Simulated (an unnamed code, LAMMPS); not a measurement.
# Amorphous polycarbonate of ethylene (as short chains C26O24H38) at 300 K (176 atoms): cheaper and dearer calculations compared

One fixed geometry of amorphous polycarbonate of ethylene (as short chains C26O24H38) at 300 K (176 atoms) is solved on a ladder of settings. A setting counts as converged where the r.m.s. difference of forces stays under 1 % of the r.m.s. force.

Method: Kohn-Sham DFT, PBE+D4, PAW (set soft_2), plane waves, in the unnamed code.

Report form: the programs' logs are mostly left out.

### Step 1. Starting point

The cell holds 176 atoms: 52 C, 48 O and 76 H. Cell: a = 12.392 Å, b = 12.392 Å, c = 12.392 Å, α = 90.0°, β = 90.0°, γ = 90.0°. 2 polycarbonate of ethylene chains of 8 units with methyl end groups placed at random, at 1.28 g/cm³; overlaps pushed apart, then 20 ps at 800 K with MMFF94 bonds, angles, torsions, charges and radii (Halgren, J. Comput. Chem. 17, 490 (1996)) in harmonic and 12-6 forms. Snapshot after 30 ps at 300 K and fixed volume.

Limits known from the start: The network of contacts between molecules at the start is that of the classical potential that made the cell, and needn't be the one that DFT or experiment would give. The density was typed from a rule of thumb and may lie off the real one at this temperature. The Brillouin zone is sampled at Γ only, in a cell whose shortest periodic width is 12 Å.

### Step 2. The classical run that made the cell

A classical potential supplies the starting structure, since it reaches far longer times than DFT.

This step: classical MD, MMFF94 bonds, angles, torsions, charges and radii (Halgren, J. Comput. Chem. 17, 490 (1996)) in harmonic and 12-6 forms; charges of ions scaled by 0.8 (LAMMPS 22 Jul 2025 - Update 4).

The input, in.lmp:

```
# amorphous polycarbonate of ethylene
units real
atom_style full
boundary p p p
bond_style harmonic
angle_style harmonic
dihedral_style opls
improper_style harmonic
special_bonds lj 0 0 0.5 coul 0 0 0.75
read_data data.lmp
neigh_modify delay 0 every 1 check yes one 4000
comm_modify cutoff 12.0
timestep 0.5
thermo_style custom step time temp pe press density
thermo_modify norm yes
# push overlapping molecules apart
pair_style soft 2.6
pair_coeff * * 0.0
variable a equal ramp(1,60)
fix ad all adapt 1 pair soft a * * v_a
velocity all create 800 649890 mom yes dist gaussian
fix lim all nve/limit 0.03
fix lan all langevin 800 800 50 649891 zero yes
thermo 1000
run 3000 post no
unfix ad
pair_style lj/cut/coul/long 9.0
pair_modify mix arithmetic tail yes
pair_coeff 1 1 0.0678 3.3680   # C
pair_coeff 2 2 0.0763 3.0430   # O
pair_coeff 3 3 0.0678 3.4070   # C
pair_coeff 4 4 0.0763 2.9870   # O
pair_coeff 5 5 0.0216 2.5400   # H
kspace_style pppm 1.0e-4
# [... 17 lines left out ...]
compute msd all msd com yes
thermo 7500
fix md all nvt temp 300 300 100
run 30000 post no
print "== T300: mean square displacement over the hold $(c_msd[4]:%.2f) A^2"
unfix md
uncompute msd
write_dump all custom T300.dump id type xs ys zs modify sort id
```

On the command line:

```console
$ lmp -in in.lmp -log none -nocite
```

The input also reads data.lmp (atoms, bonds and types; not printed here).

### Step 3. Plane-wave single point

This run is the reference for what follows, at a cutoff of 420 eV.

The input, input.yaml:

```yaml
crystal:
  lattice:
    - [12.39198, 0.0, 0.0]
    - [0.0, 12.39198, 0.0]
    - [0.0, 0.0, 12.39198]
  atoms:
    - { symbol: C, position: [0.54115, 0.60902, 0.7992] }
    - { symbol: O, position: [0.45728, 0.66675, 0.84368] }
    - { symbol: C, position: [0.41709, 0.72639, 0.76301] }
    - { symbol: O, position: [0.44146, 0.72139, 0.6671] }
    - { symbol: O, position: [0.3479, 0.80202, 0.80426] }
    - { symbol: C, position: [0.30808, 0.86723, 0.71582] }
    - { symbol: C, position: [0.23809, 0.80188, 0.64221] }
    - { symbol: O, position: [0.13393, 0.7825, 0.69305] }
    - { symbol: C, position: [0.1146, 0.67563, 0.72075] }
    - { symbol: O, position: [0.18528, 0.60843, 0.7108] }
    - { symbol: O, position: [0.01062, 0.67246, 0.73802] }
    - { symbol: C, position: [0.96454, 0.56531, 0.74855] }
    - { symbol: C, position: [0.8494, 0.56917, 0.71082] }
    - { symbol: O, position: [0.80863, 0.46381, 0.68433] }
    - { symbol: C, position: [0.76048, 0.41472, 0.76595] }
    - { symbol: O, position: [0.75939, 0.43375, 0.86215] }
    - { symbol: O, position: [0.69267, 0.33884, 0.72125] }
    - { symbol: C, position: [0.64669, 0.27769, 0.80679] }
    - { symbol: C, position: [0.71409, 0.18378, 0.82597] }
    - { symbol: O, position: [0.79737, 0.20959, 0.90526] }
    - { symbol: C, position: [0.8531, 0.11952, 0.94381] }
    - { symbol: O, position: [0.85611, 0.03215, 0.89748] }
    - { symbol: O, position: [0.9254, 0.14601, 0.01989] }
    - { symbol: C, position: [0.92113, 0.25312, 0.06007] }
    - { symbol: C, position: [0.0056, 0.27418, 0.14676] }
    - { symbol: O, position: [0.10896, 0.29483, 0.09611] }
    - { symbol: C, position: [0.12104, 0.39825, 0.06094] }
    - { symbol: O, position: [0.06152, 0.47005, 0.08276] }
    - { symbol: O, position: [0.21756, 0.41313, 0.01193] }
    - { symbol: C, position: [0.23617, 0.52414, 0.97747] }
    - { symbol: C, position: [0.2708, 0.60548, 0.06266] }
    - { symbol: O, position: [0.28153, 0.71484, 0.02073] }
    [... 138 atom lines left out ...]
    - { symbol: H, position: [0.64676, 0.70944, 0.41356] }
    - { symbol: H, position: [0.54537, 0.59288, 0.28148] }
    - { symbol: H, position: [0.57493, 0.67297, 0.1773] }
    - { symbol: H, position: [0.45596, 0.76904, 0.37694] }
    - { symbol: H, position: [0.4703, 0.82179, 0.24023] }
    - { symbol: H, position: [0.39018, 0.71045, 0.26461] }
kpoints:
  mp_grid: { grid: [1, 1, 1] }
hamiltonian:
  xc: pbe
  dispersion: d4
scf:
  occupations: { method: gaussian, width: 0.025 }
output:
  forces: true
  stress: true
  populations: true
  dos:
    method: { smearing: { sigma: 0.1 } }
    de: 0.1
    projected: { site_lists: { C: [C], H: [H], O: [O] } }
  eigenvalues: true
  write_density: true
  write_potential: true
  volumetric_format: npy
```

On the command line:

```console
$ dft run input.yaml --threads 4 --pin off --max-ram 8192MiB --backend cpu --events-out ev --progress --plain --runs-dir out
```

Elapsed: 38 s, on 4 threads of Arm Neoverse V2, shared host; peak memory 2.6 GiB; 2.4 min of CPU time.

The program notes that the exchange-correlation potential is rough where the density is thin.

Read from the output:

```yaml
free_energy: -41473.8638 eV
free_energy_per_atom: -235.6470 eV/atom
scf_cycles: 10
pressure: 0.8241 GPa
r_m_s_force_component: 0.9482 eV/Å
longest_force: 4.718 eV/Å
fermi_energy: 1.76 eV
spacing_of_highest_filled_and_lowest_empty_level: 5.211 eV
spilling_of_the_projection: 0.01291
```

The r.m.s. force component of 0.95 eV/Å and the pressure of 0.82 GPa set the scale for the differences below.

### Step 4. Functional RPBE+D4

This functional strengthens the gradient correction of exchange, which tends to weaken binding against PBE. Besides, the parameters of the dispersion term change with the functional.

This step: Kohn-Sham DFT, RPBE+D4, PAW (set soft_2), plane waves (unnamed code).

input.yaml, the sections that differ from step 3:

```yaml
hamiltonian:
  xc: rpbe
  dispersion: d4
output:
  forces: true
  stress: true
  populations: intrinsic
  dos:
    method: { smearing: { sigma: 0.15 } }
    de: 0.1
    projected: { site_lists: { C: [C], H: [H], O: [O] } }
  eigenvalues: true
# crystal, kpoints, scf: as in step 3
```

Wall time 36 s (4 threads); peak memory 2.7 GiB; 2.3 min of CPU time.

Forces differ from the reference by 103 meV/Å r.m.s., 11 % of their size; the pressure by +0.87 GPa and the gap by +0.044 eV.

### Step 5. Accuracy high

The program's preset is set to high. The cutoff stays at 420 eV, so this doesn't test the plane-wave basis.

This step: Kohn-Sham DFT, PBE+D4, PAW (set soft_2), plane waves (unnamed code).

input.yaml, the sections that differ from step 4:

```yaml
hamiltonian:
  xc: pbe
  dispersion: d4
output:
  forces: true
  stress: true
  populations: true
  dos:
    method: { smearing: { sigma: 0.08 } }
    de: 0.1
    projected: { site_lists: { C: [C], H: [H], O: [O] } }
  eigenvalues: true
accuracy: high
# crystal, kpoints, scf: as in step 4
```

Elapsed: 42 s, on 4 threads; peak memory 2.7 GiB; 2.7 min of CPU time.

Forces differ from the reference by 0.012 meV/Å r.m.s., 0.0013 % of their size, well within a tolerance of 1 %.

### Step 6. Dispersion D3(BJ)

One dispersion term is swapped for another; the reference holds D4. Such a term doesn't depend on the density, so the levels stay.

This step: Kohn-Sham DFT, PBE+D3(BJ), PAW (set soft_2), plane waves (unnamed code).

input.yaml, the sections that differ from step 5:

```yaml
hamiltonian:
  xc: pbe
  dispersion: d3bj
output:
  forces: true
  stress: true
  populations: true
  dos:
    method: { smearing: { sigma: 0.1 } }
    de: 0.1
    projected: { site_lists: { C: [C], H: [H], O: [O] } }
  eigenvalues: true
# crystal, kpoints, scf: as in step 5
# accuracy: removed
```

It took 32 s on 4 threads; peak memory 2.6 GiB.

Forces differ from the reference by 4.8 meV/Å r.m.s., 0.50 % of their size.

### Step 7. Cutoff 300 eV

The basis is cut, and this run measures the price in accuracy. It goes from 420 to 300 eV.

This step: Kohn-Sham DFT, PBE+D4, PAW (set soft_2), plane waves (unnamed code).

input.yaml, as its differences from that of step 6:

```diff
@@ -11,3 +11,3 @@
   xc: pbe
-  dispersion: d3bj
+  dispersion: d4
 scf:
@@ -23 +23,3 @@
   eigenvalues: true
+basis:
+  ecutwfc: "300 eV"
```

Elapsed: 25 s, on 4 threads; peak memory 1.7 GiB.

The program notes that the cutoff lies under the one recommended for these potentials.

Forces differ from the reference by 117 meV/Å r.m.s., 12 % of their size, far over a tolerance of 1 %; the energy by +173 meV/atom, the pressure by +1.1 GPa and the gap by -0.008 eV. The setting is coarser than the default on purpose.

### Step 8. Functional BLYP+D4

BLYP pairs Becke exchange with LYP correlation, a common choice for molecules and liquids; it tends to underbind solids. Besides, the parameters of the dispersion term change with the functional.

This step: Kohn-Sham DFT, BLYP+D4, PAW (set soft_2), plane waves (unnamed code).

input.yaml, the sections that differ from step 7:

```yaml
hamiltonian:
  xc: blyp
  dispersion: d4
output:
  forces: true
  stress: true
  populations: intrinsic
  dos:
    method: { smearing: { sigma: 0.15 } }
    de: 0.1
    projected: { site_lists: { C: [C], H: [H], O: [O] } }
  eigenvalues: true
# crystal, kpoints, scf: as in step 7
# basis: removed
```

The job ended after 37 s (4 threads; peak memory 2.7 GiB).

Forces differ from the reference by 133 meV/Å r.m.s., 14 % of their size; the pressure by +0.49 GPa and the gap by +0.016 eV.

### Step 9. Support functions low

With localised support functions most steps grow linearly with size, though the diagonalisation grows faster unless the density matrix is cut; this run measures error and cost at this size.

This step: Kohn-Sham DFT, PBE+D4, PAW (set soft_2), localised support functions (low) (unnamed code).

input.yaml, the sections that differ from step 8:

```yaml
hamiltonian:
  xc: pbe
  dispersion: d4
scf:
  occupations: { method: gaussian, width: 0.025 }
  eigensolver: { kind: { support_functions: { accuracy: low } } }
  max_iter: 150
output:
  forces: true
  stress: true
  populations: true
  dos:
    method: { smearing: { sigma: 0.08 } }
    de: 0.1
    projected: { site_lists: { C: [C], H: [H], O: [O] } }
  eigenvalues: true
# crystal, kpoints: as in step 8
```

The job ended after 2.6 min (4 threads; peak memory 3.9 GiB).

The program notes that the band table was not solved further than the SCF left it and it switched symmetry off.

Keys that differ from the reference: support_functions.accuracy = "low" and scf.max_iter = 150.

Forces differ from the reference by 6.2 meV/Å r.m.s., 0.65 % of their size, within a tolerance of 1 %; the energy by -4.8 meV/atom and the pressure by -0.032 GPa. It took 2.6 min and 13 cycles; the reference's time can't be set against it, since the two runs asked for unlike analyses.

### Step 10. Other settings

Changed here: hamiltonian.dispersion = "d3bjatm", scf.initial_density.chi_scale = 0.3, scf.occupations.method = "fermi_dirac" and scf.occupations.width = 0.05.

This step: Kohn-Sham DFT, PBE+D3(BJ) with three-body term, PAW (set soft_2), plane waves (unnamed code).

input.yaml, the sections that differ from step 9:

```yaml
hamiltonian:
  xc: pbe
  dispersion: d3bjatm
scf:
  occupations: { method: fermi_dirac, width: 0.05 }
  initial_density: { chi_scale: 0.3 }
output:
  forces: true
  stress: true
  populations: true
  dos:
    method: { smearing: { sigma: 0.1 } }
    de: 0.1
    projected: { site_lists: { C: [C], H: [H], O: [O] } }
  eigenvalues: true
# crystal, kpoints: as in step 9
```

Run time: 51 s. Hardware: 4 threads; peak memory 2.6 GiB.

Forces differ from the reference by 4.6 meV/Å r.m.s., 0.48 % of their size; the pressure by +0.059 GPa.

### Step 11. The ladder side by side

Differences are against the plane-wave reference (Kohn-Sham DFT, PBE+D4, PAW (set soft_2), plane waves), whose r.m.s. force component is 0.948 eV/Å. Energies are set beside the reference only for runs with its functional, potentials and electron count. The program adds a Pulay correction for the finite basis to its stress, so pressure follows the cutoff otherwise than in a code without one. Times are for 4 threads of Arm Neoverse V2, shared host. The reference's time includes grids, which some other runs skip.

```csv
run,"Δ force, r.m.s. (meV/Å)",share of r.m.s. force (%),Δ energy (meV/atom),Δ pressure (GPa),Δ gap (eV),cycles,time,host memory (GiB)
reference,-,-,-,-,-,10,38 s,2.6
functional RPBE+D4,103,10.8,-,0.871,0.0439,10,36 s,2.7
accuracy high,0.012,0.0013,0,0,0,12,42 s,2.7
dispersion D3(BJ),4.77,0.503,-,-0.0078,0,10,32 s,2.6
cutoff 300 eV,117,12.3,173,1.13,-0.008,11,25 s,1.7
functional BLYP+D4,133,14.0,-,0.486,0.0157,11,37 s,2.7
support functions low,6.21,0.654,-4.81,-0.0317,6.0e-4,13,2.6 min,3.9
"hamiltonian.dispersion = "d3bjatm", scf.initial_density.chi_scale = 0.3, scf.occupations.method = "fermi_dirac" and scf.occupations.width = 0.05",4.57,0.482,-,0.0585,-1.0e-4,15,51 s,2.6
```

### Step 12. What the reference run shows

With the settings judged, the reference run is read for its physics.

Neighbours are counted within 1.34 Å (H-C), 1.85 Å (C-C), 1.73 Å (C-O).

Length of the force by element and coordination:

```csv
element,coordination,atoms,mean length of the force (eV/Å),spread,least,most
C,all,52,2.00,0.814,0.608,4.44
C,3,16,2.03,0.845,0.608,3.77
C,4,36,1.98,0.799,0.888,4.44
H,all,76,0.977,0.683,0.157,4.72
O,all,48,1.50,0.599,0.281,2.87
O,1,16,1.57,0.677,0.591,2.87
O,2,32,1.46,0.553,0.281,2.45
```

Löwdin charges by element and coordination (they lack the spilled electrons, 0.042 e an atom on average):

```csv
element,coordination,atoms,mean charge (e),spread,least,most
C,all,52,0.143,0.382,-0.465,0.716
C,3,16,0.702,0.0067,0.693,0.716
C,4,36,-0.105,0.103,-0.465,-0.0375
H,all,76,0.202,0.0179,0.163,0.248
O,all,48,-0.321,0.0798,-0.466,-0.235
O,1,16,-0.430,0.0224,-0.466,-0.373
O,2,32,-0.267,0.0224,-0.316,-0.235
```

States in the cell by windows of 1 eV, zero at the Fermi level; the larger projections on atomic orbitals stand beside the total:

```csv
from (eV),to (eV),total,O p,C p,H s,O s
-10,-9,31.1,12.2,12.3,3.2,1.7
-9,-8,52.0,25.2,16.3,3.5,5.2
-8,-7,46.1,18.3,18.6,5.3,2.7
-7,-6,48.8,20.6,19.3,6.1,1.9
-6,-5,48.8,21.2,17.1,7.5,2.0
-5,-4,44.2,19.2,13.5,9.3,1.3
-4,-3,77.0,59.2,9.1,7.3,0.2
-3,-2,15.9,14.1,1.1,0.5,0.0
-2,2,0.0,0.0,0.0,0.0,0.0
2,3,14.2,4.6,6.5,0.9,0.3
3,4,36.8,8.7,13.9,4.9,1.1
4,5,33.5,2.4,8.3,7.9,1.7
```

Between -26 and -10 eV lie 208 more states.

The levels nearest the highest filled one (over half full), pooled over k-points and spins:

```csv
level less the highest filled one (eV),occupation
-0.340,2
-0.304,2
-0.244,2
-0.182,2
-0.0961,2
0,2
5.21,0
5.30,0
5.41,0
5.44,0
5.47,0
5.52,0
```

Electrostatic potential energy in the ab plane at fractional z = 0.074, with atoms of C and O and H within 0.2 Å of it. With pseudopotentials it is smooth inside the atoms' cores, unlike the true potential.

Values in eV, 13 rows by 16 columns, each cell a mean:
```
-25 -34  -1   5   6   6   1 -19 -20 -33 -29   2   5   5   5  -6
 -1  -4   2   4   6   6   0  -9   2  -5 -19   3   5   5   5   5
  6   5   2   2   5   6   6   5   5   4   3   4   5   5   5   6
  7   5   3   1  -6   3   6   6   6   5   6   6   5   3   5   6
  7   7   5  -4 -26  -4   4   6   6   6   5  -5  -5 -21  -3   6
  7   6   6  -5 -26 -18  -1   5   6   1  -2 -25  -9  -2   3   6
-15 -25   1   3   3   4   4   5   2 -35 -29 -40 -16   4   7   7
 -5 -36 -30  -3   4   5   3  -1  -1 -12  -2   0 -11   4   7   6
  1 -24 -20   3   6   5  -1 -29  -6  -6 -15   5   6   5   1   2
 -1 -18  -8   6   6   6   1  -5   1   4   1   5   5  -5 -33 -24
  4   5   7   7   6   5  -3 -34 -12   4   6   6   6   3  -9  -6
  5   6   6   6   6   5  -4 -35  -7   4   6   6   6   5   2   2
 -1   0   3   6   6   6  -3 -27  -8  -1  -1   4   6   6   5   0
```
Columns run along a (12.4 Å; values clipped at the 3rd and 97th percentile), rows up along b (12.4 Å). Atoms in or near the plane, at fractional coordinates: C at (0.92, 0.25), C at (0.12, 0.40), O at (0.06, 0.47), C at (0.27, 0.61), H at (0.35, 0.58), H at (0.99, 0.98), C at (0.71, 0.51), O at (0.60, 0.49), C at (0.47, 0.16), C at (0.61, 0.95), H at (0.64, 0.32), H at (0.44, 0.91), H at (0.64, 0.87).

Valence density in the ab plane at fractional z = 0.074, with atoms of C and O and H within 0.2 Å of it. It is the smooth field of the valence electrons, not physical close to the nuclei.

Ten steps, logarithmic in the rise over the least value, from '0' (0.0 e/Å³) to '9' (6.5 e/Å³), each cell a mean:
```
77765321000001346666677642000000136
56775321100001466655677631000000023
34554333210001355433467631000000001
12222233311000122111245420000000000
00111223221100000000011100000000000
01223333344320000000000000000110000
01333333466521000000000000012322100
01233223465421000000000123334554200
00111124666542100000001356655675310
00000135677764200000112468755554210
12331123555553100013454567643332100
47874212332221000036898777653210002
69996433321000000136898667776410012
57887655532001222234665445676420002
24567655431012455545554323444210001
23577643210012467654566421111112222
44799741000002456543355420012345554
44688631000012455321122100013567776
32344310000013566532100000012456665
21000000000012467653100011111235653
10000000000002467653100123211135653
10001100000013578642101123211123442
11122221000013688742122222110001111
54444321000002467654445432000000124
```
Columns run along a (12.4 Å), rows up along b (12.4 Å). Atoms in or near the plane, at fractional coordinates: C at (0.92, 0.25), C at (0.12, 0.40), O at (0.06, 0.47), C at (0.27, 0.61), H at (0.35, 0.58), H at (0.99, 0.98), C at (0.71, 0.51), O at (0.60, 0.49), C at (0.47, 0.16), C at (0.61, 0.95), H at (0.64, 0.32), H at (0.44, 0.91), H at (0.64, 0.87).

Mean Löwdin charges: C +0.14, H +0.20, O -0.32 e (they miss 1.3 % of the electrons, so they add up to more than the cell's charge). The largest share in the top eV of filled states is O p (83 % of the projected weight), and in the lowest eV of empty states C p (49 % of the projected weight).

(Continued in part 2 of 2.)

[Logs are printed without paths, hosts, clocks, repeated set-up lines and the standing remarks that a program may print on its own settings, such as how far it seeks lower states.]

[Hosts, paths, dates, database ids (printed as entryN), source tags and the programs' standing remarks are cut or masked in the printed files.]

[The MMFF94 radii named for the starting cell were scaled by 0.96; in molecules described by MMFF94, hydrogen bound to N, O or S took a small fixed 12-6 site in their place.]
